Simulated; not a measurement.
# Quasiparticle gap of SiC (P6_3mc)

Aim: the quasiparticle gap of SiC (P6_3mc), starting from PBE.

Method: PBE, then G0W0 on it, plane waves, PAW.

**The experiments to reproduce.**

- Gap 3.26 eV: band gap at cryogenic temperature; bulk crystal (literature value) (quoted in “Silicon carbide diodes for neutron detection”, 2020, arxiv:2009.14696).

- Gap 3.285 eV: band gap at low temperature, quoted from earlier experiments; bulk crystal (quoted in “Excitation properties of the divacancy in 4H-SiC”, 2018, arxiv:1804.01167).

- Gap 3.2 eV: experimental band gap quoted from earlier work; bulk crystal (quoted in “Local vibrational modes of Si vacancy spin qubits in SiC”, 2020, arxiv:2002.00067).

### 1. Set-up

The structure is hexagonal, space group P6_3mc (No. 186). Conventional cell: a = 3.076 Å, b = 3.076 Å, c = 10.071 Å, α = 90.00°, β = 90.00°, γ = 120.00°. Si has 4 C at 1.88 to 1.89 Å nearest. Nearest to Si lie 4 C at 1.88 to 1.89 Å. Nearest to C lie 4 Si at 1.88 to 1.89 Å. Nearest to C lie 4 Si at 1.88 to 1.89 Å. Farther neighbours are not listed.

Coordinates:

```cif
data_structure
_symmetry_space_group_name_H-M 'P6_3mc'
_symmetry_Int_Tables_number 186
_cell_length_a 3.0757
_cell_length_b 3.0757
_cell_length_c 10.0706
_cell_angle_alpha 90.000
_cell_angle_beta 90.000
_cell_angle_gamma 120.000
_cell_volume 82.50
loop_
_atom_site_label
_atom_site_type_symbol
_atom_site_symmetry_multiplicity
_atom_site_Wyckoff_symbol
_atom_site_fract_x
_atom_site_fract_y
_atom_site_fract_z
_atom_site_occupancy
Si1 Si 2 b 0.66667 0.33333 0.93784 1
Si2 Si 2 a 0.00000 0.00000 0.68789 1
C1 C 2 b 0.66667 0.33333 0.74980 1
C2 C 2 a 0.00000 0.00000 0.50046 1
```

The cell and positions are those that the Materials Project relaxed with its own functionals (PBE, PBE+U or r2SCAN), kept fixed. The default PAW set here is soft_2. Its files were made with PBE.

### 2. Bands along the symmetry lines

Levels along a band path and on the mesh show where this functional puts the band edges.

This step: DFT, PBE, plane waves, PAW.

The input, input.yaml:

```yaml
crystal:
  lattice:
    - [3.0756941497, 0.0, 0.0]
    - [-1.5378470748, 2.6636292679, 0.0]
    - [0.0, 0.0, 10.07064648]
  atoms:
    - { symbol: Si, position: [0.66666667, 0.33333333, 0.93784198] }
    - { symbol: Si, position: [0.33333333, 0.66666667, 0.43784198] }
    - { symbol: Si, position: [0.0, 0.0, 0.68789438] }
    - { symbol: Si, position: [0.0, 0.0, 0.18789438] }
    - { symbol: C, position: [0.66666667, 0.33333333, 0.74980259] }
    - { symbol: C, position: [0.33333333, 0.66666667, 0.24980259] }
    - { symbol: C, position: [0.0, 0.0, 0.50046005] }
    - { symbol: C, position: [0.0, 0.0, 0.00046005] }
kpoints:
  mp_grid: { grid: [12, 12, 2] }
  band_path:
    path:
      - [[0.0, 0.0, 0.0], [0.5, 0.0, 0.0], [0.33333333, 0.33333333, 0.0], [0.0, 0.0, 0.0], [0.0, 0.0, 0.5], [0.5, 0.0, 0.5], [0.33333333, 0.33333333, 0.5], [0.0, 0.0, 0.5]]
      - [[0.5, 0.0, 0.5], [0.5, 0.0, 0.0]]
      - [[0.33333333, 0.33333333, 0.5], [0.33333333, 0.33333333, 0.0]]
    npoints: 10
hamiltonian:
  xc: pbe
scf:
  occupations: { method: fermi_dirac, width: 0.02 }
  n_extra_bands: 6
output:
  eigenvalues: true
  write_density: true
  write_potential: true
  elf: true
  volumetric_format: npy
```

The run is started by

```sh
$ dft run input.yaml --threads 3 --pin off --max-ram 92160MiB --backend cuda --events-out ev --progress --plain --runs-dir out --devices 1 --max-vram 13GiB  # rebuilt from the run's record
```

Numbers of over 12 decimals in the logs are rounded to 6 here.

What it wrote:

```text
scf.n_extra_bands = 6 over 16 filled bands (N_el = 32.0): the run solves 22 bands
GPUs: using 1 of 1 available (devices: 1).
Engine: dft, x86_64-unknown-linux-gnu
Pseudopotentials: kind: paw
Pseudopotential: Si, paw, valence charge 4, recommended cutoff 420 eV (normal), Si.paw
Pseudopotential: C, paw, valence charge 4, recommended cutoff 420 eV (normal), C.paw
Functional definition: PBE
  parameter kappa = 0.804
  parameter beta = 0.066725
  exchange = pbe_x(kappa = kappa, mu = beta*pi^2/3)
  correlation = pbe_c(beta = beta)
device memory: the entry about to start is reckoned to put 2.0 GiB on a device that reports 28.5 GiB free (of which the cap on the GPU budget leaves the run 13.0 GiB)
GPU FFT provider: cuFFT
GPU libraries: cuBLAS 13.8.2, cuFFT 12.4.0, cuSOLVER 12.3.4
Crystal: 8 atoms, lattice volume = 82.504 Å³
Basis set: ecut = 420 eV, 1605 PW (Γ)
Bands: 22, of which v1, the nominal top of the filled ones, is band 16 counted from 1 (15 counted from 0)
Symmetry: 12 space group operations
Space group: P63mc (ITA 186), of the structure as read, at distance tolerance 4.4e-5 Å
k-points: 38 of 288
Non-local potential: Si, projectors of the file, l = 0: 2, l = 1: 2, l = 2: 2
Non-local potential: C, projectors of the file, l = 0: 2, l = 1: 2, l = 2: 1
PAW form: soft (Blöchl's): semilocal exchange-correlation on the pseudo side does not see the compensation charge
PAW one-centre angular grid: Si, 110 points (default); XC on 64 Gauss nodes
PAW one-centre angular grid: C, 110 points (default); XC on 64 Gauss nodes
Initial density: superposition of atomic densities (neutral atoms: chi_scale 0, normalization atom), corrected by the library's trained network
Initial wavefunctions: pseudopotential atomic-orbital guess
GPU buffer pool allocated for 41472 grid points (all kernels)
GPU transforms: local potential and band sums: pruned to the plane-wave sphere, on 24×24×72
Functional: x = pbe(κ = 0.804, μ = 0.219515), c = pbe(β = 0.066725)
SCF iter   1: F=—  HF=-3548.628148 eV  |F-HF|=—  |Δ(HF+E_count)|=         —  Δρ=2.65e-3  dr2=6.17e-3  ethr=1.77e-3  ⟨swp⟩=6.8  Hψ=4829  notcnv=0
preconditioner: auto → none  [insulator: Δε(μ)=2.199 eV  Ē_g=11.353 eV  σ=0.020 eV  W_gap=1.00  n_scr=6 (ndim 8)  ℏωp=23.1 eV  f_vac=0.000  D(μ)=0.00/eV (n_scr^D=0)  ε∞_Penn≈5.1]
SCF iter   2: F=—  HF=-3548.627801 eV  |F-HF|=—  |Δ(HF+E_count)|=   3.47e-4  Δρ=7.59e-4  dr2=2.15e-4  ethr=1.93e-5  ⟨swp⟩=2.3  Hψ=1848  notcnv=0  defer=74
SCF iter   3: F=—  HF=-3548.628000 eV  |F-HF|=—  |Δ(HF+E_count)|=   1.99e-4  Δρ=3.19e-4  dr2=3.48e-5  ethr=6.72e-7  ⟨swp⟩=2.3  Hψ=1386  notcnv=0  defer=74
SCF iter   4: F=—  HF=-3548.628035 eV  |F-HF|=—  |Δ(HF+E_count)|=   3.43e-5  Δρ=5.17e-5  dr2=4.84e-6  ethr=1.09e-7  ⟨swp⟩=2.0  Hψ=1339  notcnv=0  defer=74
SCF iter   5: F=—  HF=-3548.628034 eV  |F-HF|=—  |Δ(HF+E_count)|=   1.76e-7  Δρ=1.73e-5  dr2=2.09e-7  ethr=1.51e-8  ⟨swp⟩=2.0  Hψ=1200  notcnv=0  defer=74
SCF iter   6: F=-3548.628035 eV  HF=-3548.628035 eV  |F-HF|=1.28e-8  |Δ(HF+E_count)|=   2.46e-7  Δρ=3.82e-6  dr2=6.95e-9  ethr=3.13e-10  ⟨swp⟩=6.6  Hψ=2686  notcnv=0
SCF 1 converged in 6 iterations: F = -3548.628035 eV  dr2 = 6.95e-9
  greatest PAW one-centre occupation: 0.646 electrons in one spin orbital (limit 2), on the C atom at site 5 (counted from 0), in its partial waves of l = 0
device memory: the entry about to start is reckoned to put 2.5 GiB on a device that reports 25.6 GiB free (of which the cap on the GPU budget leaves the run 13.0 GiB)
NSCF: frozen V_eff on 93 k-points, pencils in batches of 32, up to order 100
SCF converged after 6 iterations
Free energy (F): -3548.628035 eV
Harris-Foulkes:  -3548.628035 eV  (|F-HF|=1.28e-8)
Internal energy: -3548.628035 eV  (E = F + TS)
E sigma→0 (E₀):  -3548.628035 eV
Fermi energy:    10.699498 eV
--- Per-component energies (eV) ---
  E_band       = 115.780014
  E_kinetic    = 543.613824
  E_local      = -418.471860  (includes V_loc(G=0)·N_el)
  E_nonlocal   = 207.505371
  E_hartree    = 128.941452
  E_xc         = -422.294687
  E_vxc        = -437.851716  (∫ρ·V_xc dr)
  E_paw        = -2448.400881  (= ΣΔE_a)
  E_vpaw       = -36.898267  (= ΣTr[D̂ρ^β])
  E_aug_tail   = 0.000057  (compensation charges beyond the density's cutoff)
  E_ewald      = -1139.521310
  E_smearing   = -0.000000  (= −TS)
  E_closure    = -0.000000  (closes the sum)
  Σ components = -3548.628035   (vs F -3548.628035, Δ=0.00e0)
--- Band table (eV; the first three rows and the last of 38) ---
  k-point 0: bands = [... 12 lower, 9.0041, 9.5352, 9.5877, 9.5877, 14.6981, 15.2769, 15.8900, 15.9221, ... 2 higher]
  k-point 1: bands = [... 12 lower, 9.3814, 9.3814, 9.3814, 9.3814, 14.9067, 14.9067, 16.3646, 16.3646, ... 2 higher]
  k-point 2: bands = [... 12 lower, 8.8310, 9.1336, 9.4546, 9.5369, 15.0353, 15.5795, 15.8104, 16.1043, ... 2 higher]
  k-point 37: bands = [... 12 lower, 6.8335, 6.8335, 7.1356, 7.1356, 12.8305, 12.8305, 16.2777, 16.2777, ... 2 higher]
```

The job ended after 3.3 s (1 × NVIDIA H100 80GB HBM3 (shared by 6 runs) with 3 threads of AMD EPYC 7R13 (Zen 3), shared host; peak memory 0.92 GiB; 3.4 s of CPU time).

Numbers from this step:

| Property | Result |
| --- | --- |
| filled bands | 16 |
| gap | 2.227 eV |
| valence top at | Γ |
| conduction bottom at | M |
| least direct gap | 3.350 eV |

Over mesh and path the gap is 2.227 eV, from k = Γ to k = (0.500, 0.000, 0.000). The least direct gap found is 3.350 eV, at k = (0.500, 0.000, 0.000).

Electronic bands along the path, in eV, zero at the top of the highest nominally filled band:

```tsv
point	band 13	band 14	band 15	band 16	band 17	band 18	band 19	band 20
Γ	-0.58	-0.05	0.00	0.00	5.11	5.69	6.30	6.33
halfway	-1.67	-1.63	-0.83	-0.55	3.79	4.30	5.08	6.13
M	-2.36	-2.22	-1.58	-1.12	2.23	2.36	4.23	4.76
halfway	-3.20	-2.57	-1.92	-1.85	3.15	3.99	4.73	6.09
K	-4.00	-2.87	-2.87	-1.67	3.98	3.98	5.19	5.60
halfway	-2.50	-2.08	-1.56	-0.93	4.70	4.93	5.29	6.34
Γ	-0.58	-0.05	0.00	0.00	5.11	5.69	6.30	6.33
halfway	-0.41	-0.41	-0.06	-0.06	5.16	5.54	6.52	6.57
A	-0.21	-0.21	-0.21	-0.21	5.32	5.32	6.78	6.78
halfway	-1.27	-1.27	-0.92	-0.92	3.96	3.96	5.57	5.57
L	-2.50	-2.50	-1.55	-1.55	2.64	2.64	4.22	4.22
halfway	-3.23	-3.23	-2.04	-2.04	3.53	3.53	5.50	5.50
H	-2.75	-2.75	-2.45	-2.45	3.24	3.24	6.69	6.69
halfway	-2.15	-2.15	-1.04	-1.04	4.95	4.95	5.53	5.53
A	-0.21	-0.21	-0.21	-0.21	5.32	5.32	6.78	6.78
jump to L	-2.50	-2.50	-1.55	-1.55	2.64	2.64	4.22	4.22
halfway	-2.49	-1.96	-1.89	-1.24	2.46	2.47	4.03	4.79
M	-2.36	-2.22	-1.58	-1.12	2.23	2.36	4.23	4.76
jump to H	-2.75	-2.75	-2.45	-2.45	3.24	3.24	6.69	6.69
halfway	-3.58	-2.64	-2.64	-1.99	3.55	3.55	5.62	6.19
K	-4.00	-2.87	-2.87	-1.67	3.98	3.98	5.19	5.60
```

Valence density in the ac plane at fractional y = 0.000, with atoms of Si and C within 0.2 Å of it. It is the smooth field of the valence electrons, not physical close to the nuclei.

Ten even steps from '_' (0.1 e/Å³) to '@' (1.8 e/Å³), each cell a mean:
```
@@%%%%**==::::......::::==**%%%%
==----::::..............::::----
________________________________
________________________________
__________..............________
__........::::::::::::::........
____..::::::::::::::::::::::..__
______......................____
..........______________........
====--::..______________..::--==
%%##**==::..__________..::==**##
@@@@%%**==::....__....::==**%%@@
%%%%##**==::::......::::==**##%%
====--::::..............::::--==
________________________________
________________________________
__________..............________
__........::::::::::::::........
____..::::::::::::::::::::::..__
______......................____
..........______________........
====--::..______________..::--==
%%##**--::..__________..::--**##
@@@@%%**==::....__....::==**%%@@
```
Columns run along a (3.1 Å), rows up along c (10.1 Å). Atoms in or near the plane, at fractional coordinates: Si at (0.00, 0.69), Si at (0.00, 0.19), C at (0.00, 0.50), C at (0.00, 0.00).

ELF in the ac plane at fractional y = 0.000, with atoms of Si and C within 0.2 Å of it. It is the smooth field of the valence electrons, not physical close to the nuclei.

Values, 24 rows by 16 columns, each cell a mean:
```
0.27 0.40 0.67 0.82 0.85 0.83 0.71 0.49 0.37 0.49 0.71 0.83 0.85 0.82 0.67 0.40
0.63 0.66 0.71 0.74 0.74 0.69 0.56 0.38 0.29 0.38 0.56 0.69 0.74 0.74 0.71 0.66
0.32 0.32 0.33 0.33 0.33 0.33 0.31 0.30 0.29 0.30 0.31 0.33 0.33 0.33 0.33 0.32
0.07 0.07 0.09 0.12 0.17 0.24 0.34 0.41 0.44 0.41 0.34 0.24 0.17 0.12 0.09 0.07
0.15 0.17 0.22 0.29 0.37 0.45 0.51 0.54 0.55 0.54 0.51 0.45 0.37 0.29 0.22 0.17
0.18 0.24 0.41 0.59 0.68 0.71 0.69 0.66 0.64 0.66 0.69 0.70 0.68 0.59 0.41 0.24
0.20 0.18 0.30 0.59 0.78 0.81 0.78 0.72 0.70 0.72 0.78 0.81 0.78 0.59 0.31 0.18
0.38 0.24 0.16 0.33 0.57 0.67 0.65 0.60 0.57 0.60 0.65 0.67 0.56 0.33 0.16 0.24
0.57 0.54 0.47 0.42 0.38 0.33 0.27 0.22 0.20 0.22 0.27 0.33 0.38 0.42 0.47 0.54
0.92 0.91 0.86 0.75 0.56 0.33 0.17 0.08 0.06 0.08 0.17 0.33 0.56 0.75 0.86 0.91
0.72 0.74 0.77 0.76 0.68 0.54 0.34 0.18 0.13 0.18 0.34 0.54 0.68 0.76 0.77 0.74
0.09 0.19 0.52 0.74 0.78 0.74 0.59 0.38 0.29 0.38 0.59 0.74 0.78 0.74 0.52 0.19
0.28 0.40 0.66 0.82 0.85 0.83 0.71 0.48 0.37 0.48 0.71 0.83 0.85 0.82 0.66 0.40
0.62 0.65 0.71 0.74 0.74 0.69 0.56 0.38 0.29 0.38 0.56 0.69 0.74 0.74 0.71 0.65
0.32 0.32 0.33 0.33 0.33 0.33 0.31 0.30 0.29 0.30 0.31 0.33 0.33 0.33 0.33 0.32
0.07 0.07 0.08 0.11 0.16 0.24 0.33 0.41 0.45 0.41 0.33 0.24 0.16 0.11 0.08 0.07
0.15 0.17 0.22 0.29 0.38 0.45 0.51 0.54 0.55 0.54 0.51 0.45 0.38 0.29 0.22 0.17
0.18 0.24 0.41 0.59 0.69 0.71 0.69 0.66 0.64 0.66 0.69 0.71 0.69 0.59 0.41 0.24
0.21 0.18 0.31 0.59 0.77 0.81 0.78 0.72 0.70 0.72 0.78 0.81 0.78 0.59 0.30 0.18
0.38 0.24 0.17 0.34 0.56 0.66 0.64 0.59 0.56 0.59 0.64 0.66 0.56 0.34 0.17 0.24
0.57 0.54 0.47 0.42 0.39 0.34 0.28 0.23 0.21 0.23 0.28 0.34 0.39 0.42 0.47 0.54
0.91 0.90 0.85 0.74 0.56 0.34 0.17 0.09 0.06 0.09 0.17 0.34 0.56 0.74 0.85 0.90
0.73 0.75 0.78 0.76 0.68 0.53 0.33 0.17 0.13 0.17 0.33 0.53 0.68 0.76 0.78 0.75
0.08 0.17 0.50 0.74 0.78 0.74 0.59 0.38 0.29 0.38 0.59 0.74 0.78 0.74 0.50 0.17
```
Columns run along a (3.1 Å), rows up along c (10.1 Å). Atoms in or near the plane, at fractional coordinates: Si at (0.00, 0.69), Si at (0.00, 0.19), C at (0.00, 0.50), C at (0.00, 0.00).

(Continued in part 2 of 2.)

[Paths, hosts, dates, memory and timing lines, banners, echoed tables and standing remarks are left out of the program output.]

[Logs are printed without paths, hosts, clocks, repeated set-up lines and the standing remarks that a program may print on its own settings, such as how far it seeks lower states.]

[Runs of the session that timed out or met a known fault of the program may be left out.]

[Cells called generated may have been cut or substituted from an entry of the Crystallography Open Database or the Materials Project.]

[Hosts, paths, dates, database ids (printed as entryN), source tags and the programs' standing remarks are cut or masked in the printed files.]

[Where an RPA ε∞ is given, it is that of the G0W0 mesh and is not shown converged in it. Names of k-points follow the symmetry that the program found, which can be lower than the space group named. Band edges on a path are those of the sampled points; other points can move an edge, and change direct to indirect where valleys lie close.]

[Hybrid gaps are those of their k-mesh and are not shown converged in it.]
